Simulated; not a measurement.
# Bands by layer and vacuum level of trilayer T-TaS2

How far below the vacuum do the levels of trilayer T-TaS2 lie, and where along the normal do they sit? The plain 1×1 cell leaves out the charge-density wave that the real sheet forms.

Calculated with an electronic-structure code; DFT, PBEsol, plane-wave PAW, default files, scalar-relativistic, in the first sound run; inputs show where later runs differ.

## Step 1: The starting structure

Symmetry: P-3m1, No. 164, trigonal system. Conventional cell: a = 3.350 Å, b = 3.350 Å, c = 5.860 Å, α = 90.00°, β = 90.00°, γ = 120.00°. Ta has 6 S at 2.43 Å nearest. Nearest to S lie 3 Ta at 2.43 Å. Farther neighbours and most contacts between anions are not listed.

Structure file:

```cif
data_structure
_symmetry_space_group_name_H-M 'P-3m1'
_symmetry_Int_Tables_number 164
_cell_length_a 3.3500
_cell_length_b 3.3500
_cell_length_c 5.8600
_cell_angle_alpha 90.000
_cell_angle_beta 90.000
_cell_angle_gamma 120.000
_cell_volume 56.95
loop_
_atom_site_label
_atom_site_type_symbol
_atom_site_symmetry_multiplicity
_atom_site_Wyckoff_symbol
_atom_site_fract_x
_atom_site_fract_y
_atom_site_fract_z
_atom_site_occupancy
Ta1 Ta 1 a 0.00000 0.00000 0.00000 1
S1 S 2 d 0.66667 0.33333 0.75000 1
```

## Step 2: The crystal that the slab is cut from

The crystal itself, as given and without relaxation, is the reference for what the surface changes.

The input, input.yaml:

```yaml
crystal:
  lattice:
    - [3.35, 0.0, 0.0]
    - [-1.675, 2.9011851027, 0.0]
    - [0.0, 0.0, 5.86]
  atoms:
    - { symbol: Ta, position: [0.0, 0.0, 0.0] }
    - { symbol: S, position: [0.6666666667, 0.3333333333, 0.75] }
    - { symbol: S, position: [0.3333333333, 0.6666666667, 0.25] }
kpoints:
  mp_grid: { grid: [12, 12, 6] }
scf:
  occupations: { method: fermi_dirac, width: 0.02 }
  n_extra_bands: 12
hamiltonian:
  xc: pbesol
  pseudopotentials: { kind: paw }
output:
  forces: true
  stress: true
  efg: { contact_densities: true }
  dos:
    projected: true
    de: 0.05
    e_range: [-30, 12]
    nscf_kmesh: { grid: [12, 12, 8] }
```

On the command line:

```console
> dft run input.yaml --threads 4 --pin off --max-ram 8192MiB --backend cpu --events-out ev --progress --plain --runs-dir out
```

Numbers of over 12 decimals in the logs are rounded to 6 here.

The log of the run:

```text
scf.n_extra_bands = 12 over 13 filled bands (N_el = 25.0): the run solves 25 bands
Ta: output.efg is read without spin–orbit coupling, which moves field gradients at and beside such atoms by some per cent and up to a factor of two; PAW files take it under magnetization.noncollinear and magnetization.spin_orbit
Engine: dft, aarch64-unknown-linux-gnu
Pseudopotentials: kind: paw
Pseudopotential: Ta, paw, valence charge 13, recommended cutoff 420 eV (normal), Ta.paw
Pseudopotential: S, paw, valence charge 6, recommended cutoff 420 eV (normal), S.paw
Functional definition: PBEsol
  exchange = pbesol_x
  correlation = pbesol_c
Crystal: 3 atoms, lattice volume = 56.953 Å³
Basis set: ecut = 420 eV, 1135 PW (Γ), exchange–correlation on 48×48×80 points (8 copies of the dense FFT grid, shifted against one another)
Bands: 25, of which v1, the nominal top of the filled ones, is band 13 counted from 1 (12 counted from 0)
Symmetry: 12 space group operations
Space group: P-3m1 (ITA 164), of the structure as read, at distance tolerance 3.8e-5 Å
k-points: 100 of 864
Non-local potential: Ta, projectors of the file, l = 0: 3, l = 1: 2, l = 2: 2, l = 3: 1
Non-local potential: S, projectors of the file, l = 0: 2, l = 1: 2, l = 2: 2
PAW form: soft (Blöchl's): semilocal exchange-correlation on the pseudo side does not see the compensation charge
PAW frozen core: Ta, regenerated for the run's functional, and the local potential with it (the file was generated under x = pbe(κ = 0.804, μ = 0.219515), c = pbe(β = 0.066725))
PAW frozen core: S, regenerated for the run's functional, and the local potential with it (the file was generated under x = pbe(κ = 0.804, μ = 0.219515), c = pbe(β = 0.066725))
PAW one-centre angular grid: Ta, 590 points (default); XC on 64 Gauss nodes
PAW one-centre angular grid: S, 110 points (default); XC on 64 Gauss nodes
Initial density: superposition of atomic densities (neutral atoms: chi_scale 0, normalization atom), corrected by the library's trained network
Initial wavefunctions: pseudopotential atomic-orbital guess
Functional: x = pbesol(κ = 0.804, μ = 0.123457), c = pbesol(β = 0.046)
SCF iter   1: F=—  HF=-11579.518740 eV  |F-HF|=—  |Δ(HF+E_count)|=         —  Δρ=6.59e-3  dr2=4.17e-2  ethr=1.77e-3  ⟨swp⟩=6.0  Hψ=13612  notcnv=0  defer=158
preconditioner: auto → LDOS  [metal: Δε(μ)=0.027 eV  Ē_g=13.316 eV  σ=0.020 eV  W_gap=0.32  n_scr=10 (ndim 8)  ℏωp=20.3 eV  f_vac=0.012  D(μ)=1.88/eV (n_scr^D=22)  β→1.0]
SCF iter   2: F=—  HF=-11579.510958 eV  |F-HF|=—  |Δ(HF+E_count)|=   7.78e-3  Δρ=3.09e-3  dr2=5.14e-3  ethr=1.67e-4  ⟨swp⟩=2.3  Hψ=4403  notcnv=0  defer=653
preconditioner: auto → Kerker (q_TF=auto, 2.378 Å⁻¹)  [metal: Δε(μ)=0.007 eV  Ē_g=13.358 eV  σ=0.020 eV  W_gap=0.09  n_scr=10 (ndim 8)  ℏωp=20.3 eV  f_vac=0.009  D(μ)=2.09/eV (n_scr^D=22)  β→0.5]
SCF iter   3: F=—  HF=-11579.509461 eV  |F-HF|=—  |Δ(HF+E_count)|=   1.50e-3  Δρ=9.96e-4  dr2=6.59e-4  ethr=2.06e-5  ⟨swp⟩=2.0  Hψ=3155  notcnv=0  defer=653
SCF iter   4: F=—  HF=-11579.509375 eV  |F-HF|=—  |Δ(HF+E_count)|=   8.57e-5  Δρ=1.39e-4  dr2=1.01e-5  ethr=2.64e-6  ⟨swp⟩=2.1  Hψ=2437  notcnv=0  defer=653
SCF iter   5: F=—  HF=-11579.509408 eV  |F-HF|=—  |Δ(HF+E_count)|=   3.35e-5  Δρ=3.14e-5  dr2=2.33e-6  ethr=4.02e-8  ⟨swp⟩=2.2  Hψ=2729  notcnv=0  defer=653
SCF iter   6: F=—  HF=-11579.509408 eV  |F-HF|=—  |Δ(HF+E_count)|=   3.01e-7  Δρ=1.37e-5  dr2=2.44e-7  ethr=9.32e-9  ⟨swp⟩=2.0  Hψ=2194  notcnv=0  defer=653
SCF iter   7: F=-11579.509408 eV  HF=-11579.509408 eV  |F-HF|=1.65e-9  |Δ(HF+E_count)|=   1.54e-8  Δρ=2.81e-6  dr2=1.17e-8  ethr=4.00e-10  ⟨swp⟩=9.7  Hψ=11437  notcnv=0
SCF 1 converged in 7 iterations: F = -11579.509408 eV  dr2 = 1.17e-8
  greatest PAW one-centre occupation: 1.000 electrons in one spin orbital (limit 2), on the Ta atom at site 0 (counted from 0), in its partial waves of l = 0
NSCF: frozen V_eff on 131 k-points
SCF converged after 7 iterations
Free energy (F): -11579.509408 eV
Harris-Foulkes:  -11579.509408 eV  (|F-HF|=1.65e-9)
Internal energy: -11579.506806 eV  (E = F + TS)
E sigma→0 (E₀):  -11579.508107 eV
Entropy (-TS):   -0.002602 eV (-0.867 meV/atom)
Fermi energy:    10.576033 eV
--- Per-component energies (eV) ---
  E_band       = -187.904683
  E_kinetic    = 582.844773
  E_local      = -1419.111665  (includes V_loc(G=0)·N_el)
  E_nonlocal   = 74.675232
  E_hartree    = 539.886134
  E_xc         = -410.723535
  E_vxc        = -380.473486  (∫ρ·V_xc dr)
  E_paw        = -9441.205514  (= ΣΔE_a)
  E_vpaw       = -125.608159  (= ΣTr[D̂ρ^β])
  E_aug_tail   = 0.000129  (compensation charges beyond the density's cutoff)
  E_ewald      = -1506.209906
  E_core_change = 0.337545  (= ΣΔE_core)
  E_smearing   = -0.002602  (= −TS)
  E_closure    = 0.000000  (closes the sum)
  Σ components = -11579.509408   (vs F -11579.509408, Δ=0.00e0)
--- Forces (eV/Å), atoms counted from 1 ---
  atom   1  Ta    -0.00000000     0.00000000     0.00000000
  atom   2  S     -0.00000000    -0.00000000    -0.99789594
  atom   3  S      0.00000000     0.00000000     0.99789594
  max |Σ_I F_I| component: 2.22e-16 eV/Å
--- Stress (GPa, compression-positive) ---
        2.577881      -0.000000       0.000000
       -0.000000       2.577881       0.000000
        0.000000       0.000000       8.203469
  P = ⅓ Tr σ = 4.4531 GPa (44.531 kbar)
--- PAW observables at the nuclei: V_zz in 10²¹ V/m², potentials from the cell's mean, atoms counted from 1 ---
  atom   1  Ta V_zz =   -17.709525   η = 0.0000   by run symmetry: allowed
            electrostatic potential = -14488.510796 V   contact ρ = 8144170.972726 e/Å³
  atom   2  S  V_zz =    -1.746392   η = 0.0000   by run symmetry: allowed
            electrostatic potential = -1637.652711 V   contact ρ = 19702.156940 e/Å³
  atom   3  S  V_zz =    -1.746392   η = 0.0000   by run symmetry: allowed
            electrostatic potential = -1637.652711 V   contact ρ = 19702.156940 e/Å³
--- Band table (eV; the first three rows and the last of 100) ---
  k-point 0: bands = [... 9 lower, 9.2657, 9.8164, 9.8164, 10.5837, 10.5837, 10.8276, 14.6742, 14.6742, ... 8 higher]
  k-point 1: bands = [... 9 lower, 8.6181, 9.7807, 9.7807, 10.5764, 10.5764, 11.2368, 14.7754, 14.7754, ... 8 higher]
  k-point 2: bands = [... 9 lower, 7.5724, 9.7114, 9.7114, 10.5615, 10.5615, 11.6756, 14.9877, 14.9877, ... 8 higher]
  k-point 99: bands = [... 9 lower, 6.7812, 7.0500, 7.0500, 11.8007, 12.0177, 12.0177, 15.6517, 15.6517, ... 8 higher]
```

Run time: 7 s. Hardware: 4 threads of Arm Neoverse N1, shared host; peak memory 0.47 GiB; 23 s of CPU time.

This run has no spin polarisation although its electron count is odd.

Numbers from this step:

- free energy: -11579.5094 eV
- energy at zero smearing: -11579.5081 eV
- smearing term TS: 0.002602 eV
- Fermi energy: 10.58 eV
- symmetry operations: 12
- pressure: 4.453 GPa
- zero of energy: Fermi level
- share of occupied states in no projected shell: 0.0112 of the occupied states in the window
- DOS at the Fermi level: 1.768 states/eV/cell

This run's widths, added to any smearing of the DOS itself: Gaussian 0.6 eV, Lorentzian 0.05 eV plus 0.03 an eV of depth. The intensity by binding energy, zero at the Fermi level; values in % of the maximum within 13 eV:

```tsv
binding energy (eV)	21.2 eV	40.8 eV	1486.7 eV	5414.7 eV	5950 eV
-1.0	0.561	0.618	0.543	0.444	0.432
-0.5	2.69	3.57	2.63	2.30	2.22
0.0	22.8	31.7	22.4	19.9	19.3
0.5	30.8	42.0	30.1	26.6	25.8
1.0	16.1	18.6	14.4	11.8	11.4
1.5	17.0	11.8	11.8	7.43	7.13
2.0	34.9	21.9	23.4	13.9	13.4
2.5	51.9	33.0	35.6	21.7	20.9
3.0	48.5	33.6	35.2	22.8	21.9
3.5	53.8	46.5	43.5	31.6	30.5
4.0	96.0	94.6	80.5	61.5	59.4
4.5	74.6	74.3	63.0	48.8	47.2
5.0	54.0	49.7	45.0	34.3	33.3
5.5	54.8	48.7	44.9	33.8	32.8
6.0	43.1	40.4	37.1	29.5	28.8
6.5	28.3	27.2	25.1	20.7	20.3
7.0	12.6	12.3	11.4	9.56	9.38
7.5	3.12	3.17	3.08	2.60	2.56
8.0	1.25	1.41	1.53	1.32	1.30
8.5	0.782	1.01	1.23	1.09	1.08
9.0	0.555	0.873	1.18	1.08	1.08
9.5	0.420	0.852	1.27	1.20	1.20
10.0	0.332	0.928	1.51	1.46	1.46
10.5	0.270	1.13	1.97	1.94	1.94
11.0	0.225	1.56	2.88	2.86	2.86
11.5	-	2.57	4.94	4.93	4.94
12.0	-	5.89	11.8	11.8	11.8
12.5	-	21.8	44.3	44.3	44.3
13.0	-	53.7	104	104	104
13.5	-	48.5	91.0	91.9	91.9
14.0	-	20.6	42.4	44.2	44.5
14.5	-	9.25	21.9	23.9	24.2
15.0	-	4.56	11.2	12.4	12.6
15.5	-	2.01	4.58	4.95	5.01
16.0	-	1.12	2.36	2.48	2.50
16.5	-	0.757	1.53	1.59	1.60
```

Maxima picked by a test of local sharpness, so broad peaks and shoulders can be missing; peaks within 0.45 eV of a curve's cut are left out. Valence peaks, by row:

```tsv
photon energy (eV)	binding energy (eV)	height (% of the maximum within 13 eV)	main shell	its share (%)
21.2	5.3	56.34	S 3p	53.9
21.2	4.1	100	Ta 5d	54.24
21.2	2.65	52.82	S 3p	70.42
21.2	0.35	32.98	Ta 5d	82.15
40.8	13.2	58.53	S 3s	57.3
40.8	4.15	100	Ta 5d	87.76
40.8	2.75	34.46	Ta 5d	72.72
40.8	0.35	45.42	Ta 5d	96.05
1487	13.2	110.7	S 3s	84.21
1487	5.3	46.07	Ta 5d	58.34
1487	4.15	84.11	Ta 5d	67.54
1487	2.7	36.89	S 3p	46.92
1487	0.35	32.36	Ta 5d	87.28
5415	13.2	110.9	S 3s	84.17
5415	4.15	64.79	Ta 5d	81.71
5415	0.35	28.72	Ta 5d	91.64
5950	13.2	110.9	S 3s	84.47
5950	4.15	62.56	Ta 5d	81.66
5950	0.35	27.78	Ta 5d	91.42
```

Recipe: projected DOS times atomic cross section and asymmetry factor (linear light, 10° from the polarisation), occupied states only, Fermi edge at 300 K, a Lorentzian width of 0.05 eV growing by 0.03 eV per eV of binding energy, and a resolution of 0.6 eV. The files freeze Ta 4f, so the spectra stop above those lines. Curves are cut 10 eV under the photon energy, above any shell that the free atom's threshold puts out of reach, or at the lower edge of the window: 11.2 eV at 21.2 eV, 16.6 eV at 40.8 eV, 16.6 eV at 1486.7 eV, 16.6 eV at 5414.7 eV and 16.6 eV at 5950 eV. Matrix elements of the solid and inelastic losses aren't modelled, nor non-dipole terms, which matter above 3 keV.

How the area divides among the shells (%):

```tsv
shell	21.2 eV	40.8 eV	1486.7 eV	5414.7 eV	5950 eV
Ta 6s	0.0	0.1	1.5	4.3	4.7
Ta 5d	48.4	74.2	42.0	45.5	44.6
S 3s	0.0	15.8	38.4	44.7	45.6
S 3p	51.2	9.7	17.8	4.8	4.4
```

Cross sections used, in Mb an electron:

```tsv
shell	21.2 eV	40.8 eV	1486.7 eV	5414.7 eV	5950 eV
Ta 6s	0.025	0.013	2.3e-4	2.4e-5	2.0e-5
Ta 5d	5.2	1.4	0.0012	5.2e-5	4.0e-5
S 3s	-	0.21	9.8e-4	4.3e-5	3.4e-5
S 3p	1.1	0.14	2.5e-4	3.5e-6	2.5e-6
```

At the Fermi level the DOS is 1.77 states/eV a cell, and on the broadened curves Ta 5d holds 69 % of the total there.

## Step 3: Layer-resolved bands, DOS and potential

System of this step: TaS2. The cell holds 9 atoms: 6 S and 3 Ta. Its edges and angles: a = 3.350 Å, b = 3.350 Å, c = 29.650 Å, α = 90.0°, β = 90.0°, γ = 120.0°. It derives from TaS2. How the cell was made: sheets cut from a layered crystal; 3 sheets. Regions: L1, 1 atom (1 S); L2, 1 atom (1 Ta); L3, 1 atom (1 S); mid, 1 atom (1 Ta); rest, 5 atoms (4 S and 1 Ta). Vacuum lies along c.

This is the main run. States are solved along the surface zone's path and weighed by where they lie along the normal, since photoemission sees the top layers.

The input, input.yaml:

```yaml
crystal:
  lattice:
    - [3.3500000002, 0.0, 0.0]
    - [-1.6750000001, 2.9011851028, 0.0]
    - [0.0, 0.0, 29.65]
  atoms:
    - { symbol: S, position: [0.3333333333, 0.6666666667, 0.7368140301] }
    - { symbol: Ta, position: [0.0, 0.0, 0.6856145868], spin: -0.6 }
    - { symbol: S, position: [0.6666666667, 0.3333333333, 0.6345035085] }
    - { symbol: S, position: [0.3333333333, 0.6666666667, 0.5511527529] }
    - { symbol: Ta, position: [0.0, 0.0, 0.5], spin: 0.6 }
    - { symbol: S, position: [0.6666666667, 0.3333333333, 0.4488472471] }
    - { symbol: S, position: [0.3333333333, 0.6666666667, 0.3654964915] }
    - { symbol: Ta, position: [0.0, 0.0, 0.3143854132], spin: -0.6 }
    - { symbol: S, position: [0.6666666667, 0.3333333333, 0.2631859699] }
magnetization:
  spin_polarized: true
kpoints:
  mp_grid: { grid: [12, 12, 1] }
scf:
  occupations: { method: fermi_dirac, width: 0.02 }
  n_extra_bands: 10
hamiltonian:
  xc: pbesol
  pseudopotentials: { kind: paw }
output:
  forces: true
  write_potential: true
  volumetric_format: []
  efg: { contact_densities: true }
  dos:
    projected: true
    de: 0.05
    e_range: [-30, 12]
    method: { smearing: { sigma: 0.12, scheme: gaussian } }
  eigenstates:
    kpoints:
      - [0.33333333, 0.33333333, 0.0]
      - [0.31666667, 0.31666667, 0.0]
      - [0.3, 0.3, 0.0]
      - [0.28333333, 0.28333333, 0.0]
      - [0.26666667, 0.26666667, 0.0]
      - [0.25, 0.25, 0.0]
      # [... 40 more points ...]
      - [0.36666667, 0.26666667, 0.0]
      - [0.35, 0.3, 0.0]
    e_range: [-8.0, 6.0]
    unfold:
      supercell_matrix: [[1, 0, 0], [0, 1, 0], [0, 0, 1]]
      layers:
        axis: 3
        edges: [0.128279, 0.339941, 0.423244, 0.576756, 0.660058, 0.87172]
```

The log of the run:

```text
[...]
Crystal: 9 atoms, lattice volume = 288.167 Å³
Basis set: ecut = 420 eV, 5703 PW (Γ), exchange–correlation on 48×48×400 points (8 copies of the dense FFT grid, shifted against one another)
Bands: 48, of which v1, the nominal top of the filled ones, is band 38 counted from 1 (37 counted from 0)
Symmetry: 12 space group operations
[...]
k-points: 19 of 144
[...]
Starting moments: Σ|m| = 1.8 μB on 3 of 9 sites
[...]
SCF iter   1: F=—  HF=-34740.442959 eV  |F-HF|=—  |Δ(HF+E_count)|=         —  Δρ=2.00e-2 (↑1.83e-2 ↓2.00e-2)  dr2=4.53e0  dr2_m=1.20e-1  M=-0.037 μB ∫|m|=0.332 μB  β_m=0.30  ethr=3.10e-3  ⟨swp⟩=9.0  Hψ=8659  notcnv=0  defer=5
[...]
spin=Collinear: LDOS preconditioning applied to the charge; magnetization (m = ρ↑ − ρ↓) channel mixes plain (no charge-response kernel on spin).
SCF iter   2: F=—  HF=-34739.137637 eV  |F-HF|=—  |Δ(HF+E_count)|=    1.31e0  Δρ=1.32e-2 (↑1.18e-2 ↓1.32e-2)  dr2=1.65e0  dr2_m=6.50e-2  M=-0.015 μB ∫|m|=0.266 μB  β_m=0.49  ethr=3.10e-3  ⟨swp⟩=2.2  Hψ=2993  notcnv=0  defer=116
[...]
SCF iter  12: F=-34738.569539 eV  HF=-34738.569539 eV  |F-HF|=3.42e-10  |Δ(HF+E_count)|=   6.97e-9  Δρ=1.24e-7 (↑1.24e-7 ↓7.79e-8)  dr2=1.31e-10  dr2_m=1.79e-11  M=0.000 μB ∫|m|=0.000 μB  ethr=1.00e-12  ⟨swp⟩=17.0  Hψ=13064  notcnv=0
SCF 1 converged in 12 iterations: F = -34738.569539 eV  dr2 = 1.31e-10
[...]
WARN: the starting moments were not kept: the SCF closed with an absolute magnetisation of 1.4e-5 μB, where they sum to 1.8 μB in size (3 sites). That is at most 0.1 of that sum. Measured as dr2_m measures the in/out step, that magnetisation stands 8.7e-12 eV from none, at or under the dr2_threshold of 1.0e-7 eV: it is no larger than a step whose dr2_m would equal this threshold. The system may hold no moment; this S [...]
NSCF: frozen V_eff on 48 k-points
SCF converged after 12 iterations
Magnetization: 0.0000 μB (37.5000 up, 37.5000 down)
Absolute magnetization: 0.0000 μB (∫|ρ↑−ρ↓|, with the PAW one-centre terms)
[...]
Per-site moments (μB) at R_I (Å): [(-5.452883438238387e-7, 1.014226), (9.85384358055965e-7, 1.013559), (-4.4148644242174705e-7, 1.013559), (-5.92222812882522e-7, 1.013873), (3.030482546101463e-6, 1.013873), (-5.922228128988374e-7, 1.013873), (-4.4148644235666443e-7, 1.013559), (9.853843581116444e-7, 1.013559), (-5.452883438170995e-7, 1.014226)]
Free energy (F): -34738.569539 eV
[...]
Internal energy: -34738.565704 eV  (E = F + TS)
E sigma→0 (E₀):  -34738.567622 eV
Entropy (-TS):   -0.003834 eV (-0.426 meV/atom)
Fermi energy:    4.188186 eV
[...]
--- Forces (eV/Å), atoms counted from 1 ---
  atom   1  S     -0.00000000    -0.00000000     0.15215858
  atom   2  Ta    -0.00000000     0.00000000     0.03218296
  atom   3  S     -0.00000000     0.00000000     0.07769323
  atom   4  S      0.00000000    -0.00000000    -0.03089038
  atom   5  Ta     0.00000000    -0.00000000     0.00000000
  atom   6  S      0.00000000     0.00000000     0.03089038
  atom   7  S      0.00000000    -0.00000000    -0.07769323
  atom   8  Ta    -0.00000000    -0.00000000    -0.03218296
  atom   9  S      0.00000000     0.00000000    -0.15215858
  max |Σ_I F_I| component: 2.78e-17 eV/Å
[...]
atom   1  S  V_zz =    -1.937858   η = 0.0000   by run symmetry: allowed
            electrostatic potential = -1630.252249 V   contact ρ = 19702.484762 e/Å³   contact ρ_s (e/Å³): all electrons -0.000001, valence -0.000002
  atom   2  Ta V_zz =   -17.730937   η = 0.0000   by run symmetry: allowed
[...]
atom   3  S  V_zz =    -0.412177   η = 0.0000   by run symmetry: allowed
[...]
atom   4  S  V_zz =    -0.558960   η = 0.0000   by run symmetry: allowed
[...]
atom   5  Ta V_zz =   -17.971382   η = 0.0000   by run symmetry: allowed
[...]
atom   6  S  V_zz =    -0.558960   η = 0.0000   by run symmetry: allowed
[...]
atom   7  S  V_zz =    -0.412177   η = 0.0000   by run symmetry: allowed
[...]
atom   8  Ta V_zz =   -17.730937   η = 0.0000   by run symmetry: allowed
[...]
atom   9  S  V_zz =    -1.937858   η = 0.0000   by run symmetry: allowed
[...]
--- Band table (eV; the first three rows and the last of 38) ---
  k-point 0 ↑: bands = [... 34 lower, 3.5458, 3.5458, 4.2579, 4.2579, 4.2728, 4.2728, 4.3211, 4.3211, ... 6 higher]
  k-point 1 ↑: bands = [... 34 lower, 2.9998, 3.1332, 4.2891, 4.3642, 4.3861, 4.7048, 4.7257, 4.7652, ... 6 higher]
  k-point 2 ↑: bands = [... 34 lower, 2.6065, 2.8717, 4.0019, 4.1171, 4.1856, 5.2148, 5.3150, 5.3441, ... 6 higher]
  k-point 18 ↓: bands = [... 34 lower, 0.7533, 1.1229, 5.5180, 5.5264, 5.5264, 5.5479, 5.6093, 5.8494, ... 6 higher]
```

Wall time 1.9 min (4 threads); peak memory 1.1 GiB.

This step gave:

| Quantity | Value |
| --- | --- |
| free energy | -34738.5695 eV |
| energy at zero smearing | -34738.5676 eV |
| smearing term TS | 0.003834 eV |
| Fermi energy | 4.188 eV |
| share of occupied states in no projected shell | 0.0114 of the occupied states in the window |
| DOS at the Fermi level | 4.478 states/eV/cell |
| work function, upper face | 5.145 eV |
| work function, lower face | 5.145 eV |

A(k,E), total, spin up over k along the path and E. Zero: Fermi level.

Ten even steps from '0' (0.1 eV⁻¹) to '9' (10.3 eV⁻¹), each cell a mean:
```
000123322220001221000013210000
003444200000000000012454443000
232001221000000001246532345642
532110012210001124641000000255
664222211222112364100000000036
014543345553235410000000000220
000023444469995310000000002200
000000000001211133210000121000
000000000015861001233322310000
000000011265256421001222100000
000001223540003455444333100000
000134225421112323433333421000
123411343210001220111111244421
764336642101210133222222234357
566775234457875446556766656765
013422343332113332322234444410
133124422100000122332122221241
964344221111111112342222223459
455543221100000112233100000144
000000001111111111012310013310
000000000011111100000134431000
000000000000000000000000000000
```
Columns: k along the path (Å⁻¹) from 0 to 2.96; rows upwards: E (eV) from -7.7 to 3.49.

A(k,E), total, spin dn over k along the path and E. Zero: Fermi level.

Ten even steps from '0' (0.1 eV⁻¹) to '9' (10.3 eV⁻¹), each cell a mean:
```
000123322220001221000013210000
003444200000000000012454443000
232001221000000001246532345642
532110012210001124641000000255
664222211222112364100000000036
014543345553235410000000000220
000023444469995310000000002200
000000000001211133210000121000
000000000015861001233322310000
000000011265256421001222100000
000001223540003455444333100000
000134225421112323433333421000
123411343210001220111111244421
764336642101210133222222234357
566775234457875446556766656765
013422343332113332322234444410
133124422100000122332122221241
964344221111111112342222223459
455543221100000112233100000144
000000001111111111012310013310
000000000011111100000134431000
000000000000000000000000000000
```
Columns: k along the path (Å⁻¹) from 0 to 2.96; rows upwards: E (eV) from -7.7 to 3.49.

(Continued in part 2 of 4.)

[Logs are printed without paths, hosts, clocks, repeated set-up lines and the standing remarks that a program may print on its own settings, such as how far it seeks lower states.]

[Hosts, paths, dates, database ids (printed as entryN), source tags and the programs' standing remarks are cut or masked in the printed files.]

[Maps of the electrostatic potential energy from the program leave out the sawtooth potential of an applied field or a dipole correction, so their vacuum need not be flat; work functions include it.]
